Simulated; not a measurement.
## A failed many-body run on ReS2 (P-1)

Aim: the G0W0 gap of ReS2 (P-1). The first input has a fault.

Program: an electronic-structure code. Level of theory: G0W0 on LDA, plane waves, PAW. Results are calculated unless marked as measured.

**1. The starting structure**

The cell holds 24 atoms: 8 Re and 16 S. Cell: a = 6.299 Å, b = 6.403 Å, c = 12.465 Å, α = 76.1°, β = 89.6°, γ = 61.2°.

The structure was relaxed with LDA. The runs that relaxed it are not among those shown. Spin-orbit coupling is left out unless a step names it. The default PAW set here is soft_2. Its files were made with PBE.

**2. First try**

input.yaml reads:

```yaml
crystal:
  lattice:
    - [6.2989537538, -0.0064690069, -0.0061704143]
    - [3.0875081787, 5.6095759146, 0.0084317581]
    - [0.1127224795, 3.3474890922, 12.0062549011]
  atoms:
    - { symbol: Re, position: [0.1875100552, 0.0651746713, 0.2459763082] }
    - { symbol: Re, position: [0.3124637296, 0.4347390015, 0.2540117522] }
    - { symbol: Re, position: [0.7617311051, 0.0364121193, 0.2487565415] }
    - { symbol: Re, position: [0.6875362704, 0.5652609985, 0.7459882478] }
    - { symbol: Re, position: [0.8124899448, 0.9348253287, 0.7540236918] }
    - { symbol: Re, position: [0.2617566394, 0.5364955989, 0.7487692238] }
    - { symbol: Re, position: [0.7382433606, 0.4635044011, 0.2512307762] }
    - { symbol: Re, position: [0.2382688949, 0.9635878807, 0.7512434585] }
    - { symbol: S, position: [0.9062850574, 0.7128829001, 0.1521539481] }
    - { symbol: S, position: [0.6014586977, 0.7791571105, 0.8796750014] }
    - { symbol: S, position: [0.3640404329, 0.7527485837, 0.1385838764] }
    - { symbol: S, position: [0.1446810164, 0.7217054365, 0.8943922345] }
    - { symbol: S, position: [0.355347307, 0.778372552, 0.6056207338] }
    - { symbol: S, position: [0.1359336467, 0.7471646723, 0.3614074599] }
    - { symbol: S, position: [0.6359595671, 0.2472514163, 0.8614161236] }
    - { symbol: S, position: [0.8640663533, 0.2528353277, 0.6385925401] }
    - { symbol: S, position: [0.1014236229, 0.2790804037, 0.3796592305] }
    - { symbol: S, position: [0.5936917038, 0.7870287413, 0.3478334998] }
    - { symbol: S, position: [0.0937149426, 0.2871170999, 0.8478460519] }
    - { symbol: S, position: [0.4063082962, 0.2129712587, 0.6521665002] }
    - { symbol: S, position: [0.8553189836, 0.2782945635, 0.1056077655] }
    - { symbol: S, position: [0.644652693, 0.221627448, 0.3943792662] }
    - { symbol: S, position: [0.3985413023, 0.2208428895, 0.1203249986] }
    - { symbol: S, position: [0.8985763771, 0.7209195963, 0.6203407695] }
kpoints:
  mp_grid: { grid: [2, 2, 2] }
hamiltonian:
  xc: lda
scf:
  occupations: { method: fixed }
gw:
  n_empty_bands: 447
  ecut_chi: 60
  qp_bands: [v2, c2]
  qp_kpoints: band_edges
  screening: { model: hybertsen_louie }
```

On the command line:

```console
$ dft run input.yaml --threads 32 --pin off --max-ram 82944MiB --backend cuda --events-out ev --progress --plain --runs-dir out --devices 1 --max-vram 78GiB
```

Numbers of over 12 decimals in the logs are rounded to 6 here.

Log:

```text
Error: YAML parse error: error: line 42 column 23: unknown variant `hybertsen_louie`, expected one of godby_needs, contour_deformation
  --> <input>:42:23
   |
40 |   qp_bands: [v2, c2]
41 |   qp_kpoints: band_edges
42 |   screening: { model: hybertsen_louie }
   |                       ^ unknown variant `hybertsen_louie`, expected one of godby_needs, contour_deformation
```

Elapsed: 0.02 s, on 32 threads of Arm Neoverse V2, shared host; peak memory 0.018 GiB.

**Diagnosis.**

The program refused the input before any cycle.

The program's message: “Error: YAML parse error: error: line 42 column 23: unknown variant `hybertsen_louie`, expected one of godby_needs, contour_deformation”

The fault: unknown screening model. The program knows two models, a plasmon pole and contour deformation.

**3. A better input**

Now the one-shot GW correction: screening in the RPA, then the self-energy of the levels asked for.

Edit input.yaml of step 2 so:

```diff
@@ -37,6 +37,6 @@
 gw:
-  n_empty_bands: 447
-  ecut_chi: 60
+  n_empty_bands: 588
+  ecut_chi: 72
   qp_bands: [v2, c2]
   qp_kpoints: band_edges
-  screening: { model: hybertsen_louie }
+  screening: { model: contour_deformation }
```

Log:

```text
GPUs: using 1 of 1 available (devices: 1).
[...]
device memory: the entry about to start is reckoned to put 12.5 GiB on a device that reports 139.4 GiB free (of which the cap on the GPU budget leaves the run 78.0 GiB)
GPU FFT provider: cuFFT
GPU libraries: cuBLAS 13.8.1, cuFFT 12.4.0, cuSOLVER 12.3.2
GPU matrix products: emulated (plane waves: as basis.precision tells), large ones in fixed point in workspaces of 1.00 GiB
Crystal: 24 atoms, lattice volume = 424.237 Å³
Basis set: ecut = 420 eV, 8317 PW (Γ)
Bands: 132, of which v1, the nominal top of the filled ones, is band 108 counted from 1 (107 counted from 0)
Symmetry: 2 space group operations
[...]
k-points: 8
[...]
GPU buffer pool allocated for 182250 grid points (all kernels)
GPU transforms: local potential and band sums: pruned to the plane-wave sphere, on 45×45×90
[...]
0   107     10.6813   -19.1349     1.9936   -17.2822  0.7545    10.8220    10.8223  root
     0   108     10.9479   -21.3140     1.6063   -20.0578  0.7540    11.2963    11.2980  root
     0   109     12.1543   -15.6538    -3.1974   -19.6583  0.7559    12.9749    12.9614  root
     0   110     12.3674   -15.8396    -3.2354   -19.8742  0.7517    13.1831    13.1667  root
     1   107     10.8816   -20.6227     1.7005   -19.2144  0.7543    11.1726    11.1738  root
     1   108     10.8817   -20.6224     1.7003   -19.2143  0.7543    11.1728    11.1740  root
     1   109     12.2600   -15.7459    -3.2127   -19.7601  0.7542    13.0762    13.0616  root
     1   110     12.2600   -15.7459    -3.2127   -19.7601  0.7542    13.0762    13.0616  root
[...]
7   107     10.4637   -20.8778     1.9889   -19.1505  0.7494    10.7241    10.7252  root
     7   108     10.4637   -20.8778     1.9889   -19.1505  0.7494    10.7241    10.7252  root
     7   109     12.4505   -16.2294    -3.3571   -20.4408  0.7550    13.3220    13.3047  root
     7   110     12.4505   -16.2294    -3.3571   -20.4408  0.7550    13.3220    13.3047  root
[key lines of the parts left out:]
SCF converged after 9 iterations
Free energy (F): -98789.158082 eV
Fermi energy:    10.947885 eV
```

It took 10 s on 1 × NVIDIA GB200 (shared by 2 runs) with 32 threads; peak memory 2.6 GiB.

Reading the cycles: dr2 is the Hartree energy of the density residual (eV), the measure of convergence; HF is the Harris–Foulkes estimate of the energy, which meets the free energy F at convergence.

This step gave:

| Property | Result |
| --- | --- |
| bands summed | 696 |
| RPA ε∞ on this mesh (eigenvalues) | 6.479, 15.15, 16.71 |
| plane waves in the screening matrix | 609 |
| q-points in the mesh | 8 |
| G0W0 gap on the mesh | 1.663 eV |
| k of the valence top | 0, 0, 0 |
| k of the conduction bottom | 0, 0, 0 |
| starting gap on the mesh | 1.206 eV |
| Z at the valence top | 0.7540 |
| Z at the conduction bottom | 0.7559 |
| least direct G0W0 gap on the computed points | 1.663 eV |

The gap on the mesh goes from 1.21 eV to 1.66 eV, a correction of +0.46 eV. Between the two edge states, bare exchange in place of the xc potential would open the gap by 5.26 eV, and correlation takes back 4.80 eV.

**4. Results**

| Property | Result |
| --- | --- |
| first try | refused after 0.02 s |
| better run | G0W0 gap on the mesh 1.66 eV (2×2×2 mesh, 588 empty bands, screening to 72 eV) |

What this shows: The second run differs in: empty bands, screening cutoff (eV) and frequency model. Bands and cutoff are finite, so the gap is not at the basis limit. The miss can reach some tenths of an eV and take either sign; the mesh is an error of its own. The 2×2×2 mesh is coarse for this cell (its supercell is 13 Å along the shortest edge). The RPA ε∞ on it, from the LDA start, is 6.48, 15.15 and 16.71; such meshes misread the long-range screening, most where the gap is narrow. The runs have no spin polarisation. For a closed low-spin shell that is the natural state; where a d or f shell is open it is a constraint, and the gap is then not the crystal's own. With d states at the gap, one-shot GW leans hard on its start. The many-body steps are scalar-relativistic: spin-orbit coupling is not in them.

[Paths, hosts, dates, memory and timing lines, banners, echoed tables and standing remarks are left out of the program output.]

[Logs are printed without paths, hosts, clocks, repeated set-up lines and the standing remarks that a program may print on its own settings, such as how far it seeks lower states.]

[Runs of the session that timed out or met a known fault of the program may be left out.]

[Cells called generated may have been cut or substituted from an entry of the Crystallography Open Database or the Materials Project.]

[Hosts, paths, dates, database ids (printed as entryN), source tags and the programs' standing remarks are cut or masked in the printed files.]
